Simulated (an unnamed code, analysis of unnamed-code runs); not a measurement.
# The vacancy V_S (site 2) in SrAl2S4 (Cccm) at charge 0

One charge state (0) of a vacancy in SrAl2S4 (Cccm), run in a cell of 56 host atoms with 1 S taken out.

Program: the unnamed code. Level of theory: plane-wave PAW DFT, PBEsol; relaxation and single points of a defect supercell. Results are calculated unless marked as measured.

**1. Set-up**

The cell holds 55 atoms: 8 Sr, 16 Al and 31 S. Its edges and angles: a = 14.695 Å, b = 11.978 Å, c = 11.937 Å, α = 75.8°, β = 52.2°, γ = 52.0°. It derives from SrAl2S4 (space group Cccm). Nearest the centre at fractional (0.417, 0.417, 0.833): Al12 at 2.27 Å, Al14 at 2.27 Å, Sr6 at 3.11 Å, Sr8 at 3.11 Å, S48 at 3.44 Å, S52 at 3.45 Å, S49 at 3.45 Å, S30 at 3.75 Å.

Known beforehand: the electronic dielectric constant, (5.15, 4.65, 4.64), and the static one, (9.32, 8.46, 7.92), from a response run on this crystal (DFPT, PBEsol) at that run's own cell.

The cell's shortest repeat is 11.8 Å.

**2. Relaxing the atoms, PBEsol**

Random displacements of about 0.08 Å break the site symmetry at the start, so that the relaxation can reach a distorted minimum if there is one. Forces are taken at the zone centre alone.

q0.relax_smeared/input.yaml

```yaml
crystal:
  lattice:
    - [0.0, 10.36681709, 10.41477452]
    - [5.91708563, 0.0, 10.41477452]
    - [5.91708563, 10.36681709, 0.0]
  atoms:
    - { symbol: Sr, position: [0.375, 0.875, 0.125] }
    - { symbol: Sr, position: [0.375, 0.875, 0.625] }
    - { symbol: Sr, position: [0.875, 0.375, 0.125] }
    - { symbol: Sr, position: [0.875, 0.375, 0.625] }
    - { symbol: Sr, position: [0.125, 0.625, 0.375] }
    - { symbol: Sr, position: [0.125, 0.625, 0.875] }
    - { symbol: Sr, position: [0.625, 0.125, 0.375] }
    - { symbol: Sr, position: [0.625, 0.125, 0.875] }
    - { symbol: Al, position: [0.11860939, 0.88139061, 0.11981368] }
    - { symbol: Al, position: [0.11860939, 0.88139061, 0.61981368] }
    - { symbol: Al, position: [0.61860939, 0.38139061, 0.11981368] }
    - { symbol: Al, position: [0.61860939, 0.38139061, 0.61981368] }
    - { symbol: Al, position: [0.38139061, 0.61860939, 0.38018632] }
    - { symbol: Al, position: [0.38139061, 0.61860939, 0.88018632] }
    - { symbol: Al, position: [0.88139061, 0.11860939, 0.38018632] }
    - { symbol: Al, position: [0.88139061, 0.11860939, 0.88018632] }
    - { symbol: Al, position: [0.36981368, 0.13018632, 0.36860939] }
    - { symbol: Al, position: [0.36981368, 0.13018632, 0.86860939] }
    - { symbol: Al, position: [0.86981368, 0.63018632, 0.36860939] }
    - { symbol: Al, position: [0.86981368, 0.63018632, 0.86860939] }
    - { symbol: Al, position: [0.13018632, 0.36981368, 0.13139061] }
    - { symbol: Al, position: [0.13018632, 0.36981368, 0.63139061] }
    - { symbol: Al, position: [0.63018632, 0.86981368, 0.13139061] }
    - { symbol: Al, position: [0.63018632, 0.86981368, 0.63139061] }
    - { symbol: S, position: [0.32363615, 0.67636385, 0.09106717] }
    - { symbol: S, position: [0.32363615, 0.67636385, 0.59106717] }
    - { symbol: S, position: [0.82363615, 0.17636385, 0.09106717] }
    - { symbol: S, position: [0.82363615, 0.17636385, 0.59106717] }
    - { symbol: S, position: [0.17636385, 0.82363615, 0.40893283] }
    - { symbol: S, position: [0.17636385, 0.82363615, 0.90893283] }
    - { symbol: S, position: [0.67636385, 0.32363615, 0.40893283] }
    - { symbol: S, position: [0.67636385, 0.32363615, 0.90893283] }
    - { symbol: S, position: [0.34106717, 0.15893283, 0.07363615] }
    - { symbol: S, position: [0.34106717, 0.15893283, 0.57363615] }
    - { symbol: S, position: [0.84106717, 0.65893283, 0.07363615] }
    - { symbol: S, position: [0.84106717, 0.65893283, 0.57363615] }
    - { symbol: S, position: [0.15893283, 0.34106717, 0.42636385] }
    - { symbol: S, position: [0.15893283, 0.34106717, 0.92636385] }
    - { symbol: S, position: [0.65893283, 0.84106717, 0.42636385] }
    - { symbol: S, position: [0.65893283, 0.84106717, 0.92636385] }
    - { symbol: S, position: [0.41743096, 0.91743096, 0.33256904] }
    - { symbol: S, position: [0.41743096, 0.91743096, 0.83256904] }
    - { symbol: S, position: [0.91743096, 0.41743096, 0.33256904] }
    - { symbol: S, position: [0.91743096, 0.41743096, 0.83256904] }
    - { symbol: S, position: [0.08256904, 0.08256904, 0.16743096] }
    - { symbol: S, position: [0.08256904, 0.08256904, 0.66743096] }
    - { symbol: S, position: [0.58256904, 0.58256904, 0.16743096] }
    - { symbol: S, position: [0.58256904, 0.58256904, 0.66743096] }
    - { symbol: S, position: [0.08256904, 0.58256904, 0.16743096] }
    - { symbol: S, position: [0.08256904, 0.58256904, 0.66743096] }
    - { symbol: S, position: [0.58256904, 0.08256904, 0.16743096] }
    - { symbol: S, position: [0.58256904, 0.08256904, 0.66743096] }
    - { symbol: S, position: [0.41743096, 0.41743096, 0.33256904] }
    - { symbol: S, position: [0.41743096, 0.41743096, 0.83256904] }
    - { symbol: S, position: [0.91743096, 0.91743096, 0.33256904] }
    - { symbol: S, position: [0.91743096, 0.91743096, 0.83256904] }
  supercell: [1, 1, 1]
  defects: [{ vacancy: 53 }]
basis:
  ecutwfc: 700
  xc_grid: 2
hamiltonian:
  xc: pbesol
kpoints:
  mp_grid: { grid: [1, 1, 1] }
scf:
  occupations: { method: fermi_dirac, width: 0.01 }
  max_iter: 100
output:
  forces: true
  charged_corrections: { epsilon: [5.15, 4.65, 4.64], static_epsilon: [9.32, 8.46, 7.92] }
relax:
  f_tol: 0.01
  max_steps: 80
  random_displacement: { amplitude: 0.08, seed: 8 }
checkpoint:
  write: "../q0.relax_smeared.run"
  compress: false
  write_wavefunctions: true
  write_every: 100000
```

On the command line:

```
> dft run input.yaml --threads 4 --pin off --max-ram 7536MiB --backend cpu --events-out ev --progress --plain --runs-dir out
```

Numbers of over 12 decimals in the logs are rounded to 6 here.

What it wrote:

```text
[... repeated set-up lines and file paths are left out, and long positions are rounded to six places ...]
Engine: dft, x86_64-unknown-linux-gnu
Pseudopotentials: kind: paw
Pseudopotential: Sr, paw, valence charge 10, recommended cutoff 420 eV (normal), Sr.paw
Pseudopotential: Al, paw, valence charge 3, recommended cutoff 420 eV (normal), Al.paw
Pseudopotential: S, paw, valence charge 6, recommended cutoff 420 eV (normal), S.paw
Functional definition: PBEsol
  exchange = pbesol_x
  correlation = pbesol_c
Crystal: 55 atoms, lattice volume = 1277.713 Å³
Basis set: ecut = 700 eV, 53781 PW (Γ), exchange–correlation on 256×216×216 points (8 copies of the dense FFT grid, shifted against one another)
Bands: 212, of which v1, the nominal top of the filled ones, is band 157 counted from 1 (156 counted from 0)
Symmetry: 1 space group operations
k-points: 1
Non-local potential: Sr, projectors of the file, l = 0: 3, l = 1: 2, l = 2: 2
Non-local potential: Al, projectors of the file, l = 0: 2, l = 1: 2, l = 2: 1
Non-local potential: S, projectors of the file, l = 0: 2, l = 1: 2, l = 2: 2
PAW form: soft (Blöchl's): semilocal exchange-correlation on the pseudo side does not see the compensation charge
PAW frozen core: Sr, regenerated for the run's functional, and the local potential with it (the file was generated under x = pbe(κ = 0.804, μ = 0.219515), c = pbe(β = 0.066725))
PAW frozen core: Al, regenerated for the run's functional, and the local potential with it (the file was generated under x = pbe(κ = 0.804, μ = 0.219515), c = pbe(β = 0.066725))
PAW frozen core: S, regenerated for the run's functional, and the local potential with it (the file was generated under x = pbe(κ = 0.804, μ = 0.219515), c = pbe(β = 0.066725))
PAW one-centre angular grid: Sr, 110 points (default); XC on 64 Gauss nodes
PAW one-centre angular grid: Al, 110 points (default); XC on 64 Gauss nodes
PAW one-centre angular grid: S, 110 points (default); XC on 64 Gauss nodes
Initial density: superposition of atomic densities (neutral atoms: chi_scale 0, normalization atom), corrected by the library's trained network
Initial wavefunctions: pseudopotential atomic-orbital guess
Functional: x = pbesol(κ = 0.804, μ = 0.123457), c = pbesol(β = 0.046)
SCF iter   1: F=—  HF=-63839.310509 eV  |F-HF|=—  |Δ(HF+E_count)|=         —  Δρ=3.75e-3  dr2=3.53e-1  ethr=1.77e-3  ⟨swp⟩=9.0  Hψ=1123  notcnv=0  defer=37
preconditioner: auto → Resta (q_TF=auto, 2.159 Å⁻¹)  ε∞=3.5  [insulator: Δε(μ)=2.001 eV  Ē_g=11.300 eV  σ=0.010 eV  W_gap=1.00  n_scr=192 (ndim 8)  ℏωp=17.9 eV  f_vac=0.037  D(μ)=0.00/eV (n_scr^D=0)  ε∞_Penn≈3.5]
SCF iter   2: F=—  HF=-63839.221282 eV  |F-HF|=—  |Δ(HF+E_count)|=   8.92e-2  Δρ=1.52e-3  dr2=5.54e-2  ethr=1.13e-4  ⟨swp⟩=3.0  Hψ=326  notcnv=0  defer=51
SCF iter   3: F=—  HF=-63839.212638 eV  |F-HF|=—  |Δ(HF+E_count)|=   8.64e-3  Δρ=4.61e-4  dr2=4.33e-3  ethr=1.77e-5  ⟨swp⟩=4.0  Hψ=253  notcnv=0  defer=51
SCF iter   4: F=—  HF=-63839.212868 eV  |F-HF|=—  |Δ(HF+E_count)|=   2.30e-4  Δρ=1.10e-4  dr2=2.65e-4  ethr=1.38e-6  ⟨swp⟩=3.0  Hψ=314  notcnv=0  defer=51
SCF iter   5: F=—  HF=-63839.212890 eV  |F-HF|=—  |Δ(HF+E_count)|=   2.19e-5  Δρ=3.30e-5  dr2=3.09e-5  ethr=8.43e-8  ⟨swp⟩=2.0  Hψ=298  notcnv=0  defer=51
SCF iter   6: F=—  HF=-63839.212901 eV  |F-HF|=—  |Δ(HF+E_count)|=   1.08e-5  Δρ=1.17e-5  dr2=4.52e-6  ethr=9.84e-9  ⟨swp⟩=2.0  Hψ=309  notcnv=0  defer=51
SCF iter   7: F=-63839.212903 eV  HF=-63839.212903 eV  |F-HF|=1.13e-8  |Δ(HF+E_count)|=   1.63e-6  Δρ=4.16e-6  dr2=5.89e-7  ethr=7.96e-10  ⟨swp⟩=5.0  Hψ=688  notcnv=0
SCF 1 converged in 7 iterations: F = -63839.212903 eV  dr2 = 5.89e-7
  greatest PAW one-centre occupation: 0.986 electrons in one spin orbital (limit 2), on the Sr atom at site 5 (counted from 0), in its partial waves of l = 0
relax step   1: F+E_penalty+E_count = -63839.21290280 eV  Δ(F+E_penalty+E_count) = +0.000e0 eV  max|allowed force component| = 1.874e0 eV/Å  Δτ_max = 0.0000 Å  (7 SCF iters, dr2 threshold 2.50e-6 eV, accepted)
[... the SCF cycles and remarks between the steps are left out from here to the last step ...]
relax step   2: F+E_penalty+E_count = -63840.86579684 eV  Δ(F+E_penalty+E_count) = -1.653e0 eV  max|allowed force component| = 9.795e-1 eV/Å  Δτ_max = 0.1927 Å  (5 SCF iters, dr2 threshold 1.00e-4 eV, accepted)
relax step   3: F+E_penalty+E_count = -63841.13536968 eV  Δ(F+E_penalty+E_count) = -2.696e-1 eV  max|allowed force component| = 3.402e-1 eV/Å  Δτ_max = 0.1156 Å  (5 SCF iters, dr2 threshold 6.00e-5 eV, accepted)
relax step   4: F+E_penalty+E_count = -63841.16738833 eV  Δ(F+E_penalty+E_count) = -3.202e-2 eV  max|allowed force component| = 3.412e-1 eV/Å  Δτ_max = 0.0936 Å  (5 SCF iters, dr2 threshold 1.40e-5 eV, accepted)
relax step   5: F+E_penalty+E_count = -63841.19658941 eV  Δ(F+E_penalty+E_count) = -2.920e-2 eV  max|allowed force component| = 2.091e-2 eV/Å  Δτ_max = 0.0528 Å  (5 SCF iters, dr2 threshold 1.40e-5 eV, accepted)
relax step   6: F+E_penalty+E_count = -63841.19659030 eV  Δ(F+E_penalty+E_count) = -8.879e-7 eV  max|allowed force component| = 2.091e-2 eV/Å  Δτ_max = 0.0000 Å  (4 SCF iters, accepted)
SCF iter   1: F=—  HF=-63841.197291 eV  |F-HF|=—  |Δ(HF+E_count)|=         —  Δρ=2.02e-4  dr2=7.51e-4  ethr=1.64e-6  ⟨swp⟩=6.0  Hψ=685  notcnv=0  defer=51
SCF iter   2: F=—  HF=-63841.197081 eV  |F-HF|=—  |Δ(HF+E_count)|=   2.10e-4  Δρ=1.01e-4  dr2=1.35e-4  ethr=2.39e-7  ⟨swp⟩=3.0  Hψ=412  notcnv=0  defer=51
SCF iter   3: F=—  HF=-63841.197036 eV  |F-HF|=—  |Δ(HF+E_count)|=   4.55e-5  Δρ=2.26e-5  dr2=6.72e-6  ethr=4.28e-8  ⟨swp⟩=2.0  Hψ=310  notcnv=0  defer=51
SCF iter   4: F=—  HF=-63841.197077 eV  |F-HF|=—  |Δ(HF+E_count)|=   4.17e-5  Δρ=4.24e-6  dr2=3.92e-7  ethr=2.14e-9  ⟨swp⟩=2.0  Hψ=236  notcnv=0  defer=51
SCF iter   5: F=-63841.197078 eV  HF=-63841.197078 eV  |F-HF|=4.80e-8  |Δ(HF+E_count)|=   1.74e-7  Δρ=1.70e-6  dr2=5.09e-8  ethr=3.18e-11  ⟨swp⟩=5.0  Hψ=758  notcnv=0
SCF 7 converged in 5 iterations: F = -63841.197078 eV  dr2 = 5.09e-8
relax step   7: F+E_penalty+E_count = -63841.19707766 eV  Δ(F+E_penalty+E_count) = -4.874e-4 eV  max|allowed force component| = 5.300e-3 eV/Å  Δτ_max = 0.0051 Å  (5 SCF iters, accepted)
NSCF: frozen V_eff on 1 k-points
the band table was solved once a step of the walk had ended and its energy, with any forces and stress, was formed, with the checks that follow a solve (1060 applications of the Hamiltonian). They found nothing against the state; [...]
SCF converged after 5 iterations
Free energy (F): -63841.197078 eV
Harris-Foulkes:  -63841.197078 eV  (|F-HF|=4.80e-8)
Internal energy: -63841.197078 eV  (E = F + TS)
E sigma→0 (E₀):  -63841.197078 eV
Fermi energy:    6.582118 eV
--- Per-component energies (eV) ---
  E_band       = -1020.878095
  E_kinetic    = 5670.419827
  E_local      = -10426.784031  (includes V_loc(G=0)·N_el)
  E_nonlocal   = 2673.247505
  E_hartree    = 3050.086731
  E_xc         = -5001.818236
  E_vxc        = -4491.067384  (∫ρ·V_xc dr)
  E_paw        = -46542.845664  (= ΣΔE_a)
  E_vpaw       = -546.867402  (= ΣTr[D̂ρ^β])
  E_aug_tail   = 0.000007  (compensation charges beyond the density's cutoff)
  E_ewald      = -13266.804649
  E_core_change = 3.301432  (= ΣΔE_core)
  E_smearing   = -0.000000  (= −TS)
  E_closure    = -0.000000  (closes the sum)
  Σ components = -63841.197078   (vs F -63841.197078, Δ=0.00e0)
--- Forces (eV/Å), atoms counted from 1 ---
  atom   1  Sr     0.00174230    -0.00060548     0.00204799
  atom   2  Sr    -0.00010586     0.00049062    -0.00205003
  [... 3 atoms left out ...]
  atom   6  Sr     0.00260392    -0.00128795    -0.00132656
  [... 1 atom left out ...]
  atom   8  Sr    -0.00042487    -0.00044869    -0.00101288
  [... 3 atoms left out ...]
  atom  12  Al     0.00240964    -0.00099934    -0.00170367
  [... 1 atom left out ...]
  atom  14  Al    -0.00012390     0.00277684    -0.00034324
  [... 3 atoms left out ...]
  atom  18  Al     0.00067127     0.00074235    -0.00278813
  [... 9 atoms left out ...]
  atom  28  S      0.00020985    -0.00102463     0.00141644
  [... 1 atom left out ...]
  atom  30  S      0.00147187    -0.00007737    -0.00079641
  [... 17 atoms left out ...]
  atom  48  S     -0.00003346    -0.00131213     0.00530041
  atom  49  S      0.00078963    -0.00110746     0.00125712
  [... 2 atoms left out ...]
  atom  52  S      0.00048084     0.00051598     0.00014449
  [... 3 atoms left out ...]
  max |Σ_I F_I| component: 5.16e-5 eV/Å
--- Band table (eV) ---
  k-point 0: bands = ["-29.3317", "-29.3312", "-29.2651", "-29.2646", [... 204 left out ...] "10.4550", "10.4654", "10.4988", "10.5028"]
--- Relaxed structure (7 steps of the walk, 7 accepted, 0 SCFs on fresh bases) ---
  F+E_penalty+E_count = -63841.19707766 eV   max|allowed force component| = 5.300e-3 eV/Å
  atoms:
    - { symbol: Sr, position: [0.375985, 0.872541, 0.123307] }
    - { symbol: Sr, position: [0.378257, 0.870966, 0.625617] }
    [... 3 atoms left out ...]
    - { symbol: Sr, position: [0.118698, 0.631154, 0.878007] }
    [... 1 atom left out ...]
    - { symbol: Sr, position: [0.633238, 0.116570, 0.871739] }
    [... 3 atoms left out ...]
    - { symbol: Al, position: [0.602231, 0.391222, 0.637289] }
    [... 1 atom left out ...]
    - { symbol: Al, position: [0.393272, 0.600133, 0.868821] }
    [... 3 atoms left out ...]
    - { symbol: Al, position: [0.371994, 0.130634, 0.867409] }
    [... 9 atoms left out ...]
    - { symbol: S, position: [0.816030, 0.180763, 0.597014] }
    [... 1 atom left out ...]
    - { symbol: S, position: [0.182874, 0.814004, 0.905707] }
    [... 17 atoms left out ...]
    - { symbol: S, position: [0.588950, 0.586879, 0.661895] }
    - { symbol: S, position: [0.086173, 0.582327, 0.164165] }
    [... 2 atoms left out ...]
    - { symbol: S, position: [0.584391, 0.084109, 0.666911] }
    [... 3 atoms left out ...]
```

The job ended after 24 s (4 threads of AMD EPYC 9R45, shared host; peak memory 2.5 GiB).

Step by step:

```csv
step,energy less that of the first step (eV),largest force component (eV/Å)
1,0.0000,1.8744
2,-1.6529,0.9795
3,-1.9225,0.3402
4,-1.9545,0.3412
5,-1.9837,0.0209
6,-1.9837,0.0209
7,-1.9842,0.0053
```

The atoms that moved most (Å, from the sites as typed, ahead of the random displacement, the mean shift of all atoms taken out):

| atom | dx | dy | dz | length |
| --- | --- | --- | --- | --- |
| Al14 | -0.170 | -0.003 | -0.066 | 0.182 |
| Al12 | 0.168 | 0.003 | -0.066 | 0.181 |
| S48 | 0.000 | 0.000 | 0.114 | 0.114 |
| S25 | -0.079 | -0.024 | -0.033 | 0.089 |
| S31 | 0.078 | 0.024 | -0.033 | 0.088 |
| S30 | -0.069 | 0.026 | -0.030 | 0.080 |
| S28 | 0.068 | -0.025 | -0.031 | 0.079 |
| Sr8 | -0.062 | 0.043 | 0.000 | 0.076 |

The largest force component ends at 0.0053 eV/Å, within the tolerance of 0.01 eV/Å. The energy fell by 1.98 eV, counted from the randomly displaced start.

Neighbours of the ideal centre at the end:

```csv
atom,distance (Å)
Al14,2.103
Al12,2.111
Sr6,3.167
Sr8,3.189
S49,3.411
S52,3.423
S48,3.551
S30,3.657
S28,3.675
```

(Continued in part 2 of 2.)

[Logs are printed without paths, hosts, clocks, repeated set-up lines and the standing remarks that a program may print on its own settings, such as how far it seeks lower states.]

[Hosts, paths, dates, database ids (printed as entryN), source tags and the programs' standing remarks are cut or masked in the printed files.]

[A defect's name tells the site on which it was built; relaxed atoms can leave that site.]

[For some hosts the program warned that the k-mesh of the response run may be too coarse for force constants and the static dielectric constant; such warnings are not shown here.]
